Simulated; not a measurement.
# Phonon-limited resistivity of ScS (Fm-3m)

How good a conductor is ScS (Fm-3m) when only phonons scatter, and how much computing does the answer need?

Program: an electronic-structure code. Level of theory: DFT PBEsol, scalar-relativistic, plane waves, PAW. Results are calculated unless marked as measured.

## Step 1: Starting point

The structure is cubic, space group Fm-3m (No. 225). The conventional cell has a = 5.166 Å, b = 5.166 Å, c = 5.166 Å, α = 90.00°, β = 90.00°, γ = 90.00°. Nearest to Sc lie 6 S at 2.58 Å. S has 6 Sc at 2.58 Å nearest. Farther neighbours and most contacts between anions are not listed.

## Step 2: Relaxation

Lattice constant and positions set the bands and the force constants, so the cell is relaxed first.

input.yaml

```yaml
crystal:
  lattice:
    - [0.0, 2.583, 2.583]
    - [2.583, 0.0, 2.583]
    - [2.583, 2.583, 0.0]
  atoms:
    - { symbol: Sc, position: [0.5, 0.5, 0.5] }
    - { symbol: S, position: [0.0, 0.0, 0.0] }
kpoints:
  mp_grid: { grid: [10, 10, 10] }
hamiltonian:
  xc: pbesol
scf:
  occupations: { method: gaussian, width: 0.1 }
output:
  forces: true
  stress: true
  eigenvalues: true
relax:
  adjacent_minimum: "off"
  f_tol: 0.005
  max_steps: 80
  cell: { stress_tol: 0.05 }
```

Command:

```sh
dft run input.yaml --threads 4 --pin off --max-ram 10240MiB --backend cpu --events-out ev --progress --plain --runs-dir out
```

Numbers of over 12 decimals in the logs are rounded to 6 here.

Log:

```text
Engine: dft, x86_64-unknown-linux-gnu
Pseudopotentials: kind: paw
Pseudopotential: Sc, paw, valence charge 11, recommended cutoff 420 eV (normal), Sc.paw
Pseudopotential: S, paw, valence charge 6, recommended cutoff 420 eV (normal), S.paw
Functional definition: PBEsol
  exchange = pbesol_x
  correlation = pbesol_c
Crystal: 2 atoms, lattice volume = 34.467 Å³
Basis set: ecut = 420 eV, 645 PW (Γ), exchange–correlation on 50×50×50 points (8 copies of the dense FFT grid, shifted against one another)
Bands: 13, of which v1, the nominal top of the filled ones, is band 9 counted from 1 (8 counted from 0)
Symmetry: 48 space group operations
Space group: Fm-3m (ITA 225), of the structure as read, at distance tolerance 3.3e-5 Å
k-points: 47 of 1000
Non-local potential: Sc, projectors of the file, l = 0: 3, l = 1: 2, l = 2: 3, l = 3: 1
Non-local potential: S, projectors of the file, l = 0: 2, l = 1: 2, l = 2: 2
PAW form: soft (Blöchl's): semilocal exchange-correlation on the pseudo side does not see the compensation charge
PAW frozen core: Sc, regenerated for the run's functional, and the local potential with it (the file was generated under x = pbe(κ = 0.804, μ = 0.219515), c = pbe(β = 0.066725))
PAW frozen core: S, regenerated for the run's functional, and the local potential with it (the file was generated under x = pbe(κ = 0.804, μ = 0.219515), c = pbe(β = 0.066725))
PAW one-centre angular grid: Sc, 590 points (default); XC on 64 Gauss nodes
PAW one-centre angular grid: S, 110 points (default); XC on 64 Gauss nodes
Initial density: superposition of atomic densities (neutral atoms: chi_scale 0, normalization atom), corrected by the library's trained network
Initial wavefunctions: pseudopotential atomic-orbital guess
Functional: x = pbesol(κ = 0.804, μ = 0.123457), c = pbesol(β = 0.046)
SCF iter   1: F=—  HF=-3000.283308 eV  |F-HF|=—  |Δ(HF+E_count)|=         —  Δρ=4.39e-3  dr2=9.02e-3  ethr=1.77e-3  ⟨swp⟩=6.2  Hψ=7231  notcnv=0
automatic band count: the SCF goes on with 17 bands, as 13 were too few: the levels above may hold too much charge
preconditioner: auto → none  [metal: Δε(μ)=0.043 eV  Ē_g=11.313 eV  σ=0.100 eV  W_gap=0.24  n_scr=8 (ndim 8)  ℏωp=19.0 eV  f_vac=0.000  D(μ)=0.86/eV (n_scr^D=8)  sad-step TF]
SCF iter   2: F=—  HF=-3000.281303 eV  |F-HF|=—  |Δ(HF+E_count)|=   2.01e-3  Δρ=3.12e-3  dr2=5.22e-3  ethr=5.31e-5  ⟨swp⟩=1.0  Hψ=1175  notcnv=0
SCF iter   3: F=—  HF=-3000.279843 eV  |F-HF|=—  |Δ(HF+E_count)|=   1.46e-3  Δρ=5.59e-4  dr2=1.00e-4  ethr=3.07e-5  ⟨swp⟩=2.0  Hψ=859  notcnv=0
SCF iter   4: F=—  HF=-3000.279819 eV  |F-HF|=—  |Δ(HF+E_count)|=   2.35e-5  Δρ=1.22e-4  dr2=8.48e-6  ethr=5.88e-7  ⟨swp⟩=2.3  Hψ=1013  notcnv=0
SCF iter   5: F=—  HF=-3000.279801 eV  |F-HF|=—  |Δ(HF+E_count)|=   1.80e-5  Δρ=1.89e-5  dr2=1.99e-7  ethr=4.99e-8  ⟨swp⟩=2.1  Hψ=811  notcnv=0
SCF iter   6: F=-3000.279801 eV  HF=-3000.279801 eV  |F-HF|=6.53e-10  |Δ(HF+E_count)|=   3.13e-8  Δρ=1.75e-6  dr2=1.34e-9  ethr=5.88e-10  ⟨swp⟩=7.1  Hψ=3185  notcnv=0
SCF 1 converged in 6 iterations: F = -3000.279801 eV  dr2 = 1.34e-9
  greatest PAW one-centre occupation: 0.998 electrons in one spin orbital (limit 2), on the Sc atom at site 0 (counted from 0), in its partial waves of l = 0
relax step   1: F+E_penalty+E_count = -3000.27980105 eV  Δ(F+E_penalty+E_count) = +0.000e0 eV  max|allowed force component| = 2.817e-29 eV/Å  Δτ_max = 0.0000 Å  P = -1.230 GPa  Ω = 34.467 Å³  (6 SCF iters, dr2 threshold 1.00e-7 eV, accepted)
Crystal: 2 atoms, lattice volume = 34.039 Å³
Bands: 17, of which v1, the nominal top of the filled ones, is band 9 counted from 1 (8 counted from 0)
Initial density: handed on by an earlier stage of this run
Initial wavefunctions: those handed on with the density
iter 1 solved again at ethr=2.22e-7 eV; its pass at ethr=3.10e-3 eV (dr2=3.78e-5 eV) is discarded
SCF iter   1: F=—  HF=-3000.281369 eV  |F-HF|=—  |Δ(HF+E_count)|=         —  Δρ=3.05e-4  dr2=4.41e-5  ethr=2.22e-7  ⟨swp⟩=2.0  Hψ=4525  notcnv=0
preconditioner: auto → none  [metal: Δε(μ)=0.039 eV  Ē_g=11.424 eV  σ=0.100 eV  W_gap=0.22  n_scr=8 (ndim 8)  ℏωp=19.1 eV  f_vac=0.000  D(μ)=0.84/eV (n_scr^D=8)]
SCF iter   2: F=—  HF=-3000.281346 eV  |F-HF|=—  |Δ(HF+E_count)|=   2.37e-5  Δρ=1.42e-4  dr2=9.37e-6  ethr=2.22e-7  ⟨swp⟩=1.1  Hψ=819  notcnv=0
iter 3 did not close the SCF: its close was put off for the readings that it lacked (scf_convergence_deferred on its scf_iter line)
SCF iter   3: F=-3000.281344 eV  HF=-3000.281344 eV  |F-HF|=2.85e-8  |Δ(HF+E_count)|=   1.76e-6  Δρ=1.19e-5  dr2=6.10e-8  ethr=5.51e-8  ⟨swp⟩=1.3  Hψ=829  notcnv=0
iter 4 did not close the SCF: its close was put off for the readings that it lacked (scf_convergence_deferred on its scf_iter line)
SCF iter   4: F=-3000.281344 eV  HF=-3000.281344 eV  |F-HF|=5.82e-11  |Δ(HF+E_count)|=   1.63e-9  Δρ=2.51e-6  dr2=8.68e-10  ethr=3.59e-10  ⟨swp⟩=2.6  Hψ=1194  notcnv=0
iter 5 did not close the SCF: its close was put off for the readings that it lacked (scf_convergence_deferred on its scf_iter line)
SCF iter   5: F=-3000.281344 eV  HF=-3000.281344 eV  |F-HF|=8.64e-12  |Δ(HF+E_count)|=  1.67e-10  Δρ=2.26e-7  dr2=1.24e-11  ethr=5.10e-12  ⟨swp⟩=1.3  Hψ=868  notcnv=0
SCF iter   6: F=-3000.281344 eV  HF=-3000.281344 eV  |F-HF|=0.00e0  |Δ(HF+E_count)|=  4.09e-12  Δρ=3.66e-8  dr2=1.49e-13  ethr=1.00e-12  ⟨swp⟩=1.0  Hψ=1786  notcnv=0
SCF 2 converged in 6 iterations: F = -3000.281344 eV  dr2 = 1.49e-13
relax step   2: F+E_penalty+E_count = -3000.28134405 eV  Δ(F+E_penalty+E_count) = -1.543e-3 eV  max|allowed force component| = 8.842e-30 eV/Å  Δτ_max = 0.0000 Å  P = +0.116 GPa  Ω = 34.039 Å³  energy of the carried Pulay correction = +3.492e-5 eV  (6 SCF iters, dr2 threshold 2.00e-7 eV, accepted)
Crystal: 2 atoms, lattice volume = 34.075 Å³
iter 1 solved again at ethr=1.76e-9 eV; its pass at ethr=3.10e-3 eV (dr2=3.00e-7 eV) is discarded
SCF iter   1: F=—  HF=-3000.281369 eV  |F-HF|=—  |Δ(HF+E_count)|=         —  Δρ=2.62e-5  dr2=3.21e-7  ethr=1.76e-9  ⟨swp⟩=2.0  Hψ=4265  notcnv=0
preconditioner: auto → none  [metal: Δε(μ)=0.039 eV  Ē_g=11.420 eV  σ=0.100 eV  W_gap=0.22  n_scr=8 (ndim 8)  ℏωp=19.1 eV  f_vac=0.000  D(μ)=0.85/eV (n_scr^D=8)]
SCF iter   2: F=—  HF=-3000.281354 eV  |F-HF|=—  |Δ(HF+E_count)|=   1.50e-5  Δρ=1.22e-5  dr2=6.84e-8  ethr=1.76e-9  ⟨swp⟩=1.2  Hψ=823  notcnv=0
iter 3 did not close the SCF: its close was put off for the readings that it lacked (scf_convergence_deferred on its scf_iter line)
SCF iter   3: F=-3000.281354 eV  HF=-3000.281354 eV  |F-HF|=2.82e-10  |Δ(HF+E_count)|=   1.26e-8  Δρ=1.21e-6  dr2=5.79e-10  ethr=4.02e-10  ⟨swp⟩=1.2  Hψ=810  notcnv=0
iter 4 did not close the SCF: its close was put off for the readings that it lacked (scf_convergence_deferred on its scf_iter line)
SCF iter   4: F=-3000.281354 eV  HF=-3000.281354 eV  |F-HF|=1.36e-12  |Δ(HF+E_count)|=  9.32e-11  Δρ=2.36e-7  dr2=7.81e-12  ethr=3.41e-12  ⟨swp⟩=2.7  Hψ=1203  notcnv=0
iter 5 did not close the SCF: its close was put off for the readings that it lacked (scf_convergence_deferred on its scf_iter line)
SCF iter   5: F=-3000.281354 eV  HF=-3000.281354 eV  |F-HF|=9.09e-13  |Δ(HF+E_count)|=  2.73e-12  Δρ=2.28e-8  dr2=6.98e-14  ethr=1.00e-12  ⟨swp⟩=1.0  Hψ=799  notcnv=0
iter 6 did not close the SCF: its close was put off for the readings that it lacked (scf_convergence_deferred on its scf_iter line)
SCF iter   6: F=-3000.281354 eV  HF=-3000.281354 eV  |F-HF|=9.09e-13  |Δ(HF+E_count)|=  9.09e-13  Δρ=1.87e-9  dr2=7.70e-16  ethr=1.00e-12  ⟨swp⟩=1.0  Hψ=799  notcnv=0
SCF iter   7: F=-3000.281354 eV  HF=-3000.281354 eV  |F-HF|=0.00e0  |Δ(HF+E_count)|=    0.00e0  Δρ=2.73e-10  dr2=2.33e-17  ethr=1.00e-12  ⟨swp⟩=1.0  Hψ=1786  notcnv=0
SCF 3 converged in 7 iterations: F = -3000.281354 eV  dr2 = 2.33e-17
relax step   3: F+E_penalty+E_count = -3000.28135391 eV  Δ(F+E_penalty+E_count) = -9.861e-6 eV  max|allowed force component| = 1.709e-29 eV/Å  Δτ_max = 0.0000 Å  P = -0.002 GPa  Ω = 34.075 Å³  energy of the carried Pulay correction = +3.194e-5 eV  (7 SCF iters, accepted)
Initial wavefunctions: pseudopotential atomic-orbital guess (no wavefunctions were taken with the density)
iter 1 solved again at ethr=3.87e-6 eV; its pass at ethr=3.10e-3 eV (dr2=6.58e-4 eV) is discarded
SCF iter   1: F=—  HF=-3000.281334 eV  |F-HF|=—  |Δ(HF+E_count)|=         —  Δρ=1.08e-5  dr2=4.77e-9  ethr=3.87e-6  ⟨swp⟩=2.2  Hψ=5514  notcnv=0
eigensolver tolerance schedule: the retry pair's looser diagonalisation over-reported the residual by 137839.03 of it (diagonalisation noise at an unbounded share of the residual, at the tolerance the schedule requests for it); recorded, not acted on — ethr = c·dr2/N_el stays at c = 1.0e-1
preconditioner: auto → none  [metal: Δε(μ)=0.039 eV  Ē_g=11.419 eV  σ=0.100 eV  W_gap=0.22  n_scr=8 (ndim 8)  ℏωp=19.1 eV  f_vac=0.000  D(μ)=0.85/eV (n_scr^D=8)]
SCF iter   2: F=—  HF=-3000.281319 eV  |F-HF|=—  |Δ(HF+E_count)|=   1.48e-5  Δρ=6.31e-6  dr2=1.87e-9  ethr=2.81e-11  ⟨swp⟩=2.8  Hψ=1485  notcnv=0
SCF iter   3: F=—  HF=-3000.281319 eV  |F-HF|=—  |Δ(HF+E_count)|=   1.66e-9  Δρ=1.96e-6  dr2=5.87e-10  ethr=1.10e-11  ⟨swp⟩=2.0  Hψ=1205  notcnv=0
SCF iter   4: F=—  HF=-3000.281319 eV  |F-HF|=—  |Δ(HF+E_count)|=  2.75e-10  Δρ=7.65e-7  dr2=6.89e-11  ethr=3.46e-12  ⟨swp⟩=2.4  Hψ=1207  notcnv=0
iter 5 did not close the SCF: its close was put off for the readings that it lacked (scf_convergence_deferred on its scf_iter line)
SCF iter   5: F=-3000.281319 eV  HF=-3000.281319 eV  |F-HF|=1.82e-12  |Δ(HF+E_count)|=  3.82e-11  Δρ=1.30e-7  dr2=1.79e-12  ethr=1.00e-12  ⟨swp⟩=2.1  Hψ=1172  notcnv=0
SCF iter   6: F=-3000.281319 eV  HF=-3000.281319 eV  |F-HF|=9.09e-13  |Δ(HF+E_count)|=  9.09e-13  Δρ=4.50e-8  dr2=2.06e-13  ethr=1.00e-12  ⟨swp⟩=3.0  Hψ=2557  notcnv=0
SCF 4 converged in 6 iterations: F = -3000.281319 eV  dr2 = 2.06e-13
relax step   4: F+E_penalty+E_count = -3000.28131918 eV  Δ(F+E_penalty+E_count) = +3.473e-5 eV  max|allowed force component| = 1.939e-29 eV/Å  Δτ_max = 0.0000 Å  P = -0.002 GPa  Ω = 34.075 Å³  stress off target by 1.88e-3 GPa  SCF on the basis re-selected at this cell (its energy is not comparable with the rows above)  (6 SCF iters)
basis re-selected at this cell: Δ(F+E_penalty+E_count) = +3.473e-5 eV, ΔP = +0.000 GPa vs the last step (what re-selecting the basis moved, of the pressure what is left beyond the Pulay correction that the steps carried, after the strain that the cell walked since its last selection, with what the two solves' SCF thresholds leave and, on support functions, any second-order correction that the steps lacked; it is no m [...]
SCF converged after 6 iterations
Free energy (F): -3000.281319 eV
Harris-Foulkes:  -3000.281319 eV  (|F-HF|=9.09e-13)
Internal energy: -3000.277091 eV  (E = F + TS)
E sigma→0 (E₀):  -3000.279205 eV
Entropy (-TS):   -0.004228 eV (-2.114 meV/atom)
Fermi energy:    12.566124 eV
--- Per-component energies (eV) ---
  E_band       = -121.645189
  E_kinetic    = 373.757811
  E_local      = -851.697952  (includes V_loc(G=0)·N_el)
  E_nonlocal   = 111.953018
  E_hartree    = 292.941882
  E_xc         = -202.639694
  E_vxc        = -220.192296  (∫ρ·V_xc dr)
  E_paw        = -1516.501601  (= ΣΔE_a)
  E_vpaw       = -121.349553  (= ΣTr[D̂ρ^β])
  E_aug_tail   = 0.000013  (compensation charges beyond the density's cutoff)
  E_ewald      = -1208.281542
  E_core_change = 0.190974  (= ΣΔE_core)
  E_smearing   = -0.004228  (= −TS)
  E_closure    = 0.000000  (closes the sum)
  Σ components = -3000.281319   (vs F -3000.281319, Δ=0.00e0)
--- Forces (eV/Å), atoms counted from 1 ---
  atom   1  Sc     0.00000000    -0.00000000    -0.00000000
  atom   2  S     -0.00000000    -0.00000000    -0.00000000
  max |Σ_I F_I| component: 3.69e-29 eV/Å
--- Stress (GPa, compression-positive) ---
       -0.001881      -0.000000      -0.000000
       -0.000000      -0.001881       0.000000
       -0.000000       0.000000      -0.001881
  P = ⅓ Tr σ = -0.0019 GPa (-0.019 kbar)
--- Band table (eV; the first three rows and the last of 47) ---
  k-point 0: bands = [... 5 lower, 9.5842, 9.5842, 9.5842, 12.1765, 12.1765, 12.1765, 12.7033, 12.7033, ... 4 higher]
  k-point 1: bands = [... 5 lower, 8.8784, 9.2250, 9.2250, 12.3605, 12.3605, 12.3856, 13.1854, 13.1854, ... 4 higher]
  k-point 2: bands = [... 5 lower, 7.5339, 8.5660, 8.5660, 12.6874, 12.7925, 12.7925, 14.2888, 14.2888, ... 4 higher]
  k-point 46: bands = [... 5 lower, 6.4797, 7.0084, 7.1738, 12.5841, 13.9792, 14.4205, 14.9204, 15.0224, ... 4 higher]
--- Relaxed structure (3 steps of the walk, 3 accepted, 1 SCFs on fresh bases) ---
  F+E_penalty+E_count = -3000.28131918 eV   max|allowed force component| = 1.939e-29 eV/Å   (the final SCF, on the basis selected at the relaxed cell)
  cell:  # Å, volume = 34.0755 Å³
    - [0, 2.573182, 2.573182]
    - [2.573182, 0, 2.573182]
    - [2.573182, 2.573182, 0]
  atoms:
    - { symbol: Sc, position: [0.5, 0.5, 0.5] }
    - { symbol: S, position: [0, 0, 0] }
```

Run time: 1.3 s. Hardware: 4 threads of Intel Xeon Platinum 8559C (Emerald Rapids), shared host; peak memory 0.41 GiB; 4.1 s of CPU time.

This run has no spin polarisation although its electron count is odd.

Relaxation path:

```
step  energy less that of the first step (eV)  largest force component (eV/Å)  pressure (GPa)  volume (Å³)
   1                                   0.0000                          0.0000           -1.23        34.47
   2                                  -0.0015                          0.0000            0.12        34.04
   3                                  -0.0016                          0.0000            0.00        34.08
  4*                                  -0.0015                          0.0000            0.00        34.08
```

Relaxation steps marked * repeat the geometry before them on a plane-wave basis chosen anew for their cell, so energy and pressure can jump there.

Forces are held to the 48 operations that the run works with; a distortion that breaks them can't arise in this run.

```
conventional cell, symmetrised  before  after  change
                         a (Å)   5.166  5.146  -0.4 %
                         b (Å)   5.166  5.146  -0.4 %
                         c (Å)   5.166  5.146  -0.4 %
              volume (Å³/atom)   17.23  17.04  -1.1 %
```

Final coordinates:

```cif
data_structure
_symmetry_space_group_name_H-M 'P 1'
_symmetry_Int_Tables_number 1
_cell_length_a 3.6390
_cell_length_b 3.6390
_cell_length_c 3.6390
_cell_angle_alpha 60.000
_cell_angle_beta 60.000
_cell_angle_gamma 60.000
_cell_volume 34.08
loop_
_atom_site_label
_atom_site_type_symbol
_atom_site_fract_x
_atom_site_fract_y
_atom_site_fract_z
_atom_site_occupancy
Sc1 Sc 0.50000 0.50000 0.50000 1
S2 S 0.00000 0.00000 0.00000 1
```

Numbers from this step:

```yaml
pressure: -0.001881 GPa
volume_per_atom: 17.04 Å³
metallic_on_mesh: yes
gap_on_the_k_mesh: 0 eV
```

The largest force is now zero by symmetry and the largest stress component 0.0019 GPa, small enough for phonons.

[end of part 1 of 4]

[Logs are printed without paths, hosts, clocks, repeated set-up lines and the standing remarks that a program may print on its own settings, such as how far it seeks lower states.]

[Hosts, paths, dates, database ids (printed as entryN), source tags and the programs' standing remarks are cut or masked in the printed files.]
